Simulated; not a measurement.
# BaGd2NiO5: which magnetic order is lowest, part 2 of 2

A self-consistent run ends on one state, which hangs on the start. Several orders of BaGd2NiO5 are therefore started and their energies compared.

Plane-wave spin-polarised DFT; first run at PBEsol with U = 6 eV on Gd f and U = 6 eV on Ni d; each input names its own settings.

So far, largest site moment (μB): step 2 (run 1 (ferro +++)) 6.84; step 3 (start 2: ferri ++−) 6.83; step 4 (order 3, typed as antiferro q=(1/2,1/2,1/2) +−−++−) 6.85; step 5 (run 4 (antiferro q=(0,1/2,1/2) +−−+−+)) 6.84; step 6 (order 5, typed as antiferro q=(0,0,1/2) +−−++−) 6.84.

## Step 7: Order 6, typed as antiferro q=(0,1/2,1/2) +−−+−+

The same order again, its shells started from the orbital state of the lowest run.

input.yaml

```yaml
crystal:
  lattice:
    - [-1.89425, 2.8777, 5.6658]
    - [3.7885, -5.7554, 11.3316]
    - [3.7885, 0.0, 0.0]
  atoms:
    - { symbol: Ba, position: [0.5, 0.75, 0.5] }
    - { symbol: Ba, position: [0.5, 0.25, 0.5] }
    - { symbol: Gd, position: [0.2028, 0.1014, 0.0], spin: 7.0 }
    - { symbol: Gd, position: [0.2028, 0.6014, 0.0], spin: -7.0 }
    - { symbol: Gd, position: [0.7972, 0.3986, 0.0], spin: -7.0 }
    - { symbol: Gd, position: [0.7972, 0.8986, 0.0], spin: 7.0 }
    - { symbol: Ni, position: [0.0, 0.0, 0.5], spin: -2.0 }
    - { symbol: Ni, position: [0.0, 0.5, 0.5], spin: 2.0 }
    - { symbol: O, position: [0.3876, 0.9531, 0.7407] }
    - { symbol: O, position: [0.3876, 0.4531, 0.7407] }
    - { symbol: O, position: [0.9062, 0.1938, 0.2593] }
    - { symbol: O, position: [0.9062, 0.6938, 0.2593] }
    - { symbol: O, position: [0.6124, 0.0469, 0.2593] }
    - { symbol: O, position: [0.6124, 0.5469, 0.2593] }
    - { symbol: O, position: [0.0938, 0.8062, 0.7407] }
    - { symbol: O, position: [0.0938, 0.3062, 0.7407] }
    - { symbol: O, position: [0.0, 0.0, 0.0] }
    - { symbol: O, position: [0.0, 0.5, 0.0] }
magnetization:
  spin_polarized: true
kpoints:
  mp_grid: { grid: [8, 4, 8] }
hamiltonian:
  xc: pbesol
  hubbard:
    occupation_matrices:
      a1_more:
        matrix:
          - [0.998, 0.0, 0.0, 0.0, 0.0, 0.0, 0.0]
          - [0.0, 0.998, 0.0, 0.0, 0.0, 0.0, 0.0]
          - [0.0, 0.0, 0.998, 0.0, 0.0, 0.0, 0.0]
          - [0.0, 0.0, 0.0, 0.998, 0.0, 0.0, 0.0]
          - [0.0, 0.0, 0.0, 0.0, 0.998, 0.0, 0.0]
          - [0.0, 0.0, 0.0, 0.0, 0.0, 0.998, 0.0]
          - [0.0, 0.0, 0.0, 0.0, 0.0, 0.0, 0.998]
      a1_less:
        matrix:
          - [0.0135, -0.0002, 0.0, 0.0002, 0.0, 0.0, 0.0]
          - [-0.0002, 0.0075, 0.0, 0.0002, 0.0, 0.0003, 0.0]
          - [0.0, 0.0, 0.014, -0.0003, -0.0001, 0.0, -0.004]
          - [0.0002, 0.0002, -0.0003, 0.0074, 0.0, 0.0, 0.0001]
          - [0.0, 0.0, -0.0001, 0.0, 0.0092, 0.0, 0.0]
          - [0.0, 0.0003, 0.0, 0.0, 0.0, 0.006, 0.0]
          - [0.0, 0.0, -0.004, 0.0001, 0.0, 0.0, 0.0113]
      a2_more:
        matrix:
          - [0.998, 0.0, 0.0, 0.0, 0.0, 0.0, 0.0]
          - [0.0, 0.998, 0.0, 0.0, 0.0, 0.0, 0.0]
          - [0.0, 0.0, 0.998, 0.0, 0.0, 0.0, 0.0]
          - [0.0, 0.0, 0.0, 0.998, 0.0, 0.0, 0.0]
          - [0.0, 0.0, 0.0, 0.0, 0.998, 0.0, 0.0]
          - [0.0, 0.0, 0.0, 0.0, 0.0, 0.998, 0.0]
          - [0.0, 0.0, 0.0, 0.0, 0.0, 0.0, 0.998]
      a2_less:
        matrix:
          - [0.0135, -0.0002, 0.0, 0.0002, 0.0, 0.0, 0.0]
          - [-0.0002, 0.0075, 0.0, 0.0002, 0.0, 0.0003, 0.0]
          - [0.0, 0.0, 0.014, -0.0003, -0.0001, 0.0, -0.004]
          - [0.0002, 0.0002, -0.0003, 0.0074, 0.0, 0.0, 0.0001]
          - [0.0, 0.0, -0.0001, 0.0, 0.0092, 0.0, 0.0]
          - [0.0, 0.0003, 0.0, 0.0, 0.0, 0.006, 0.0]
          - [0.0, 0.0, -0.004, 0.0001, 0.0, 0.0, 0.0113]
      a3_more:
        matrix:
          - [0.993, 0.0002, 0.0001, 0.0023, 0.0]
          - [0.0002, 0.9909, 0.0, 0.0001, 0.0]
          - [0.0001, 0.0, 0.9977, -0.0002, 0.0]
          - [0.0023, 0.0001, -0.0002, 0.9893, 0.0]
          - [0.0, 0.0, 0.0, 0.0, 0.9972]
      a3_less:
        matrix:
          - [0.7762, 0.0002, -0.0006, 0.3359, 0.0]
          - [0.0002, 0.986, 0.0004, -0.0008, 0.0]
          - [-0.0006, 0.0004, 0.1471, 0.0011, -0.0001]
          - [0.3359, -0.0008, 0.0011, 0.4629, 0.0]
          - [0.0, 0.0, -0.0001, 0.0, 0.9949]
    sites:
      - { site: 2, l: f, u_eff: 6.0, starting_ns: [{ spin: up, occupation_matrix: a1_more }, { spin: down, occupation_matrix: a1_less }] }
      - { site: 3, l: f, u_eff: 6.0, starting_ns: [{ spin: up, occupation_matrix: a1_less }, { spin: down, occupation_matrix: a1_more }] }
      - { site: 4, l: f, u_eff: 6.0, starting_ns: [{ spin: up, occupation_matrix: a2_less }, { spin: down, occupation_matrix: a2_more }] }
      - { site: 5, l: f, u_eff: 6.0, starting_ns: [{ spin: up, occupation_matrix: a2_more }, { spin: down, occupation_matrix: a2_less }] }
      - { site: 6, l: d, u_eff: 6.0, starting_ns: [{ spin: up, occupation_matrix: a3_less }, { spin: down, occupation_matrix: a3_more }] }
      - { site: 7, l: d, u_eff: 6.0, starting_ns: [{ spin: up, occupation_matrix: a3_more }, { spin: down, occupation_matrix: a3_less }] }
    projectors: ortho-atomic
scf:
  occupations: { method: fermi_dirac, width: 0.02 }
  lower_state_search: "off"
checkpoint:
  write: ground.run
  compress: false
  write_wavefunctions: false
  write_every: 100000
```

Started as:

```bash
$ dft run input.yaml --threads 4 --pin off --max-ram 16384MiB --backend cpu --events-out ev --progress --plain --runs-dir out
```

The job ended after 2.2 min (4 threads of Arm Neoverse V2, shared host; peak memory 5.9 GiB; 8.7 min of CPU time).

The run ends antiferromagnetic, with moments up to 6.84 μB, 0.0870 meV an atom below the first run in free energy.

It ends on the same state as the earlier run of this order.

## Step 8: Run 7 (ferro +++)

The same order again, its shells started from the orbital state of the lowest run.

input.yaml

```yaml
crystal:
  lattice:
    - [-1.89425, 2.8777, 5.6658]
    - [1.89425, -2.8777, 5.6658]
    - [1.89425, 2.8777, -5.6658]
  atoms:
    - { symbol: Ba, position: [0.5, 0.0, 0.5] }
    - { symbol: Gd, position: [0.2028, 0.2028, 0.0], spin: 7.0 }
    - { symbol: Gd, position: [0.7972, 0.7972, 0.0], spin: 7.0 }
    - { symbol: Ni, position: [0.0, 0.5, 0.5], spin: 2.0 }
    - { symbol: O, position: [0.3876, 0.6469, 0.7407] }
    - { symbol: O, position: [0.9062, 0.6469, 0.2593] }
    - { symbol: O, position: [0.6124, 0.3531, 0.2593] }
    - { symbol: O, position: [0.0938, 0.3531, 0.7407] }
    - { symbol: O, position: [0.0, 0.0, 0.0] }
magnetization:
  spin_polarized: true
kpoints:
  mp_grid: { grid: [8, 8, 8] }
hamiltonian:
  xc: pbesol
  hubbard:
    occupation_matrices:
      a1_more:
        matrix:
          - [0.998, 0.0, 0.0, 0.0, 0.0, 0.0, 0.0]
          - [0.0, 0.998, 0.0, 0.0, 0.0, 0.0, 0.0]
          - [0.0, 0.0, 0.998, 0.0, 0.0, 0.0, 0.0]
          - [0.0, 0.0, 0.0, 0.998, 0.0, 0.0, 0.0]
          - [0.0, 0.0, 0.0, 0.0, 0.998, 0.0, 0.0]
          - [0.0, 0.0, 0.0, 0.0, 0.0, 0.998, 0.0]
          - [0.0, 0.0, 0.0, 0.0, 0.0, 0.0, 0.998]
      a1_less:
        matrix:
          - [0.0135, -0.0002, 0.0, 0.0002, 0.0, 0.0, 0.0]
          - [-0.0002, 0.0075, 0.0, 0.0002, 0.0, 0.0003, 0.0]
          - [0.0, 0.0, 0.014, -0.0003, -0.0001, 0.0, -0.004]
          - [0.0002, 0.0002, -0.0003, 0.0074, 0.0, 0.0, 0.0001]
          - [0.0, 0.0, -0.0001, 0.0, 0.0092, 0.0, 0.0]
          - [0.0, 0.0003, 0.0, 0.0, 0.0, 0.006, 0.0]
          - [0.0, 0.0, -0.004, 0.0001, 0.0, 0.0, 0.0113]
      a2_more:
        matrix:
          - [0.998, 0.0, 0.0, 0.0, 0.0, 0.0, 0.0]
          - [0.0, 0.998, 0.0, 0.0, 0.0, 0.0, 0.0]
          - [0.0, 0.0, 0.998, 0.0, 0.0, 0.0, 0.0]
          - [0.0, 0.0, 0.0, 0.998, 0.0, 0.0, 0.0]
          - [0.0, 0.0, 0.0, 0.0, 0.998, 0.0, 0.0]
          - [0.0, 0.0, 0.0, 0.0, 0.0, 0.998, 0.0]
          - [0.0, 0.0, 0.0, 0.0, 0.0, 0.0, 0.998]
      a2_less:
        matrix:
          - [0.0135, -0.0002, 0.0, 0.0002, 0.0, 0.0, 0.0]
          - [-0.0002, 0.0075, 0.0, 0.0002, 0.0, 0.0003, 0.0]
          - [0.0, 0.0, 0.014, -0.0003, -0.0001, 0.0, -0.004]
          - [0.0002, 0.0002, -0.0003, 0.0074, 0.0, 0.0, 0.0001]
          - [0.0, 0.0, -0.0001, 0.0, 0.0092, 0.0, 0.0]
          - [0.0, 0.0003, 0.0, 0.0, 0.0, 0.006, 0.0]
          - [0.0, 0.0, -0.004, 0.0001, 0.0, 0.0, 0.0113]
      a3_more:
        matrix:
          - [0.993, 0.0002, 0.0001, 0.0023, 0.0]
          - [0.0002, 0.9909, 0.0, 0.0001, 0.0]
          - [0.0001, 0.0, 0.9977, -0.0002, 0.0]
          - [0.0023, 0.0001, -0.0002, 0.9893, 0.0]
          - [0.0, 0.0, 0.0, 0.0, 0.9972]
      a3_less:
        matrix:
          - [0.7762, 0.0002, -0.0006, 0.3359, 0.0]
          - [0.0002, 0.986, 0.0004, -0.0008, 0.0]
          - [-0.0006, 0.0004, 0.1471, 0.0011, -0.0001]
          - [0.3359, -0.0008, 0.0011, 0.4629, 0.0]
          - [0.0, 0.0, -0.0001, 0.0, 0.9949]
    sites:
      - { site: 1, l: f, u_eff: 6.0, starting_ns: [{ spin: up, occupation_matrix: a1_more }, { spin: down, occupation_matrix: a1_less }] }
      - { site: 2, l: f, u_eff: 6.0, starting_ns: [{ spin: up, occupation_matrix: a2_more }, { spin: down, occupation_matrix: a2_less }] }
      - { site: 3, l: d, u_eff: 6.0, starting_ns: [{ spin: up, occupation_matrix: a3_more }, { spin: down, occupation_matrix: a3_less }] }
    projectors: ortho-atomic
scf:
  occupations: { method: fermi_dirac, width: 0.02 }
  lower_state_search: "off"
checkpoint:
  write: ground.run
  compress: false
  write_wavefunctions: false
  write_every: 100000
```

It took 1.7 min on 4 threads; peak memory 3.2 GiB.

The run ends ferromagnetic, with moments up to 6.84 μB.

It ends on the same state as the earlier run of this order.

## Step 9: Order 8, typed as antiferro q=(1/2,1/2,1/2) +−−++−

An open shell under U can end in several orbital states, so this order is run again from the occupation matrices of the lowest run so far.

Edit input.yaml of step 8 so:

```diff
@@ -2,15 +2,24 @@
   lattice:
-    - [-1.89425, 2.8777, 5.6658]
-    - [1.89425, -2.8777, 5.6658]
-    - [1.89425, 2.8777, -5.6658]
+    - [-3.7885, 5.7554, 11.3316]
+    - [0.0, 0.0, 11.3316]
+    - [0.0, 5.7554, 0.0]
   atoms:
+    - { symbol: Ba, position: [0.0, 0.0, 0.5] }
     - { symbol: Ba, position: [0.5, 0.0, 0.5] }
-    - { symbol: Gd, position: [0.2028, 0.2028, 0.0], spin: 7.0 }
-    - { symbol: Gd, position: [0.7972, 0.7972, 0.0], spin: 7.0 }
-    - { symbol: Ni, position: [0.0, 0.5, 0.5], spin: 2.0 }
-    - { symbol: O, position: [0.3876, 0.6469, 0.7407] }
-    - { symbol: O, position: [0.9062, 0.6469, 0.2593] }
-    - { symbol: O, position: [0.6124, 0.3531, 0.2593] }
[... 13 atom lines left out ...]
+    - { symbol: O, position: [0.5, 0.3531, 0.7407] }
+    - { symbol: O, position: [0.0, 0.3531, 0.7407] }
     - { symbol: O, position: [0.0, 0.0, 0.0] }
+    - { symbol: O, position: [0.5, 0.0, 0.0] }
 magnetization:
@@ -18,3 +27,3 @@
 kpoints:
-  mp_grid: { grid: [8, 8, 8] }
+  mp_grid: { grid: [4, 8, 8] }
 hamiltonian:
@@ -74,5 +83,8 @@
     sites:
-      - { site: 1, l: f, u_eff: 6.0, starting_ns: [{ spin: up, occupation_matrix: a1_more }, { spin: down, occupation_matrix: a1_less }] }
-      - { site: 2, l: f, u_eff: 6.0, starting_ns: [{ spin: up, occupation_matrix: a2_more }, { spin: down, occupation_matrix: a2_less }] }
-      - { site: 3, l: d, u_eff: 6.0, starting_ns: [{ spin: up, occupation_matrix: a3_more }, { spin: down, occupation_matrix: a3_less }] }
+      - { site: 2, l: f, u_eff: 6.0, starting_ns: [{ spin: up, occupation_matrix: a1_more }, { spin: down, occupation_matrix: a1_less }] }
+      - { site: 3, l: f, u_eff: 6.0, starting_ns: [{ spin: up, occupation_matrix: a1_less }, { spin: down, occupation_matrix: a1_more }] }
+      - { site: 4, l: f, u_eff: 6.0, starting_ns: [{ spin: up, occupation_matrix: a2_less }, { spin: down, occupation_matrix: a2_more }] }
+      - { site: 5, l: f, u_eff: 6.0, starting_ns: [{ spin: up, occupation_matrix: a2_more }, { spin: down, occupation_matrix: a2_less }] }
+      - { site: 6, l: d, u_eff: 6.0, starting_ns: [{ spin: up, occupation_matrix: a3_more }, { spin: down, occupation_matrix: a3_less }] }
+      - { site: 7, l: d, u_eff: 6.0, starting_ns: [{ spin: up, occupation_matrix: a3_less }, { spin: down, occupation_matrix: a3_more }] }
     projectors: ortho-atomic
```

The job ended after 3.7 min (4 threads; peak memory 5.8 GiB; 15 min of CPU time).

The run ends antiferromagnetic, with moments up to 6.85 μB, 0.610 meV an atom above the first run in free energy.

It ends on the same state as the earlier run of this order.

## Step 10: Run 9 (ferri ++−)

The same order again, its shells started from the orbital state of the lowest run.

input.yaml

```yaml
crystal:
  lattice:
    - [-1.89425, 2.8777, 5.6658]
    - [1.89425, -2.8777, 5.6658]
    - [1.89425, 2.8777, -5.6658]
  atoms:
    - { symbol: Ba, position: [0.5, 0.0, 0.5] }
    - { symbol: Gd, position: [0.2028, 0.2028, 0.0], spin: 7.0 }
    - { symbol: Gd, position: [0.7972, 0.7972, 0.0], spin: 7.0 }
    - { symbol: Ni, position: [0.0, 0.5, 0.5], spin: -2.0 }
    - { symbol: O, position: [0.3876, 0.6469, 0.7407] }
    - { symbol: O, position: [0.9062, 0.6469, 0.2593] }
    - { symbol: O, position: [0.6124, 0.3531, 0.2593] }
    - { symbol: O, position: [0.0938, 0.3531, 0.7407] }
    - { symbol: O, position: [0.0, 0.0, 0.0] }
magnetization:
  spin_polarized: true
kpoints:
  mp_grid: { grid: [8, 8, 8] }
hamiltonian:
  xc: pbesol
  hubbard:
    occupation_matrices:
      a1_more:
        matrix:
          - [0.998, 0.0, 0.0, 0.0, 0.0, 0.0, 0.0]
          - [0.0, 0.998, 0.0, 0.0, 0.0, 0.0, 0.0]
          - [0.0, 0.0, 0.998, 0.0, 0.0, 0.0, 0.0]
          - [0.0, 0.0, 0.0, 0.998, 0.0, 0.0, 0.0]
          - [0.0, 0.0, 0.0, 0.0, 0.998, 0.0, 0.0]
          - [0.0, 0.0, 0.0, 0.0, 0.0, 0.998, 0.0]
          - [0.0, 0.0, 0.0, 0.0, 0.0, 0.0, 0.998]
      a1_less:
        matrix:
          - [0.0135, -0.0002, 0.0, 0.0002, 0.0, 0.0, 0.0]
          - [-0.0002, 0.0075, 0.0, 0.0002, 0.0, 0.0003, 0.0]
          - [0.0, 0.0, 0.014, -0.0003, -0.0001, 0.0, -0.004]
          - [0.0002, 0.0002, -0.0003, 0.0074, 0.0, 0.0, 0.0001]
          - [0.0, 0.0, -0.0001, 0.0, 0.0092, 0.0, 0.0]
          - [0.0, 0.0003, 0.0, 0.0, 0.0, 0.006, 0.0]
          - [0.0, 0.0, -0.004, 0.0001, 0.0, 0.0, 0.0113]
      a2_more:
        matrix:
          - [0.998, 0.0, 0.0, 0.0, 0.0, 0.0, 0.0]
          - [0.0, 0.998, 0.0, 0.0, 0.0, 0.0, 0.0]
          - [0.0, 0.0, 0.998, 0.0, 0.0, 0.0, 0.0]
          - [0.0, 0.0, 0.0, 0.998, 0.0, 0.0, 0.0]
          - [0.0, 0.0, 0.0, 0.0, 0.998, 0.0, 0.0]
          - [0.0, 0.0, 0.0, 0.0, 0.0, 0.998, 0.0]
          - [0.0, 0.0, 0.0, 0.0, 0.0, 0.0, 0.998]
      a2_less:
        matrix:
          - [0.0135, -0.0002, 0.0, 0.0002, 0.0, 0.0, 0.0]
          - [-0.0002, 0.0075, 0.0, 0.0002, 0.0, 0.0003, 0.0]
          - [0.0, 0.0, 0.014, -0.0003, -0.0001, 0.0, -0.004]
          - [0.0002, 0.0002, -0.0003, 0.0074, 0.0, 0.0, 0.0001]
          - [0.0, 0.0, -0.0001, 0.0, 0.0092, 0.0, 0.0]
          - [0.0, 0.0003, 0.0, 0.0, 0.0, 0.006, 0.0]
          - [0.0, 0.0, -0.004, 0.0001, 0.0, 0.0, 0.0113]
      a3_more:
        matrix:
          - [0.993, 0.0002, 0.0001, 0.0023, 0.0]
          - [0.0002, 0.9909, 0.0, 0.0001, 0.0]
          - [0.0001, 0.0, 0.9977, -0.0002, 0.0]
          - [0.0023, 0.0001, -0.0002, 0.9893, 0.0]
          - [0.0, 0.0, 0.0, 0.0, 0.9972]
      a3_less:
        matrix:
          - [0.7762, 0.0002, -0.0006, 0.3359, 0.0]
          - [0.0002, 0.986, 0.0004, -0.0008, 0.0]
          - [-0.0006, 0.0004, 0.1471, 0.0011, -0.0001]
          - [0.3359, -0.0008, 0.0011, 0.4629, 0.0]
          - [0.0, 0.0, -0.0001, 0.0, 0.9949]
    sites:
      - { site: 1, l: f, u_eff: 6.0, starting_ns: [{ spin: up, occupation_matrix: a1_more }, { spin: down, occupation_matrix: a1_less }] }
      - { site: 2, l: f, u_eff: 6.0, starting_ns: [{ spin: up, occupation_matrix: a2_more }, { spin: down, occupation_matrix: a2_less }] }
      - { site: 3, l: d, u_eff: 6.0, starting_ns: [{ spin: up, occupation_matrix: a3_less }, { spin: down, occupation_matrix: a3_more }] }
    projectors: ortho-atomic
scf:
  occupations: { method: fermi_dirac, width: 0.02 }
  lower_state_search: "off"
checkpoint:
  write: ground.run
  compress: false
  write_wavefunctions: false
  write_every: 100000
```

The job ended after 97 s (4 threads; peak memory 3.2 GiB; 6.2 min of CPU time).

The run ends ferrimagnetic, with moments up to 6.83 μB, 1.58 meV an atom above the first run in free energy.

It ends on the same state as the earlier run of this order.

## Step 11: The states side by side

Lowest of the starts tried; no proof of the ground state. Ranking, by row:

```csv
typed order,final state,order kept,energy over the lowest (meV an atom),energy (meV a magnetic atom),largest moment (μB),net moment (μB a cell),atoms
"antiferro q=(0,0,1/2) +--++-",antiferromagnetic,yes,0,0,6.837,0,18
"antiferro q=(0,1/2,1/2) +--+-+",antiferromagnetic,yes,6.702,20.11,6.838,0,18
ferro +++,ferromagnetic,yes,6.789,20.37,6.842,16,9
"antiferro q=(1/2,1/2,1/2) +--++-",antiferromagnetic,yes,7.399,22.2,6.846,0,18
ferri ++-,ferrimagnetic,yes,8.371,25.11,6.831,12,9
```

## Step 12: Outcome

```
lowest state found                : antiferromagnetic (typed antiferro q=(0,0,1/2) +−−++−)
largest site moment in that state : 6.84 μB
net moment a cell in that state   : 0 μB
next state                        : antiferromagnetic, 20.1 meV a magnetic atom higher
```

Of the runs that finished, the antiferromagnetic state from the start «antiferro q=(0,0,1/2) +−−++−» lies lowest, with moments up to 6.84 μB, 20 meV a magnetic atom below the next, another antiferromagnetic state. The moments on Gd and Ni change by no more than 3 % between the orders, so they keep their size.

**Limits.** Only 5 distinct collinear end states were compared; further patterns, canted and longer-period orders are not in the ranking. The cell is a database entry; whether it is the phase that this substance takes at low temperature was not checked, so the results belong to this structure alone. The program's own search for lower states was off in the run that this rests on. The 4f shell is half filled, so it carries no orbital moment to first order.

[Logs and program files are shortened in this print: banners, set-up blocks, solver, clock and traceback lines can be left out without a mark of their own.]

[Logs are printed without paths, hosts, clocks, repeated set-up lines and the standing remarks that a program may print on its own settings, such as how far it seeks lower states.]

[Hosts, paths, dates, database ids (printed as entryN), source tags and the programs' standing remarks are cut or masked in the printed files.]

[Where a cell is said to come from a database of computed structures, the database is the Materials Project.]
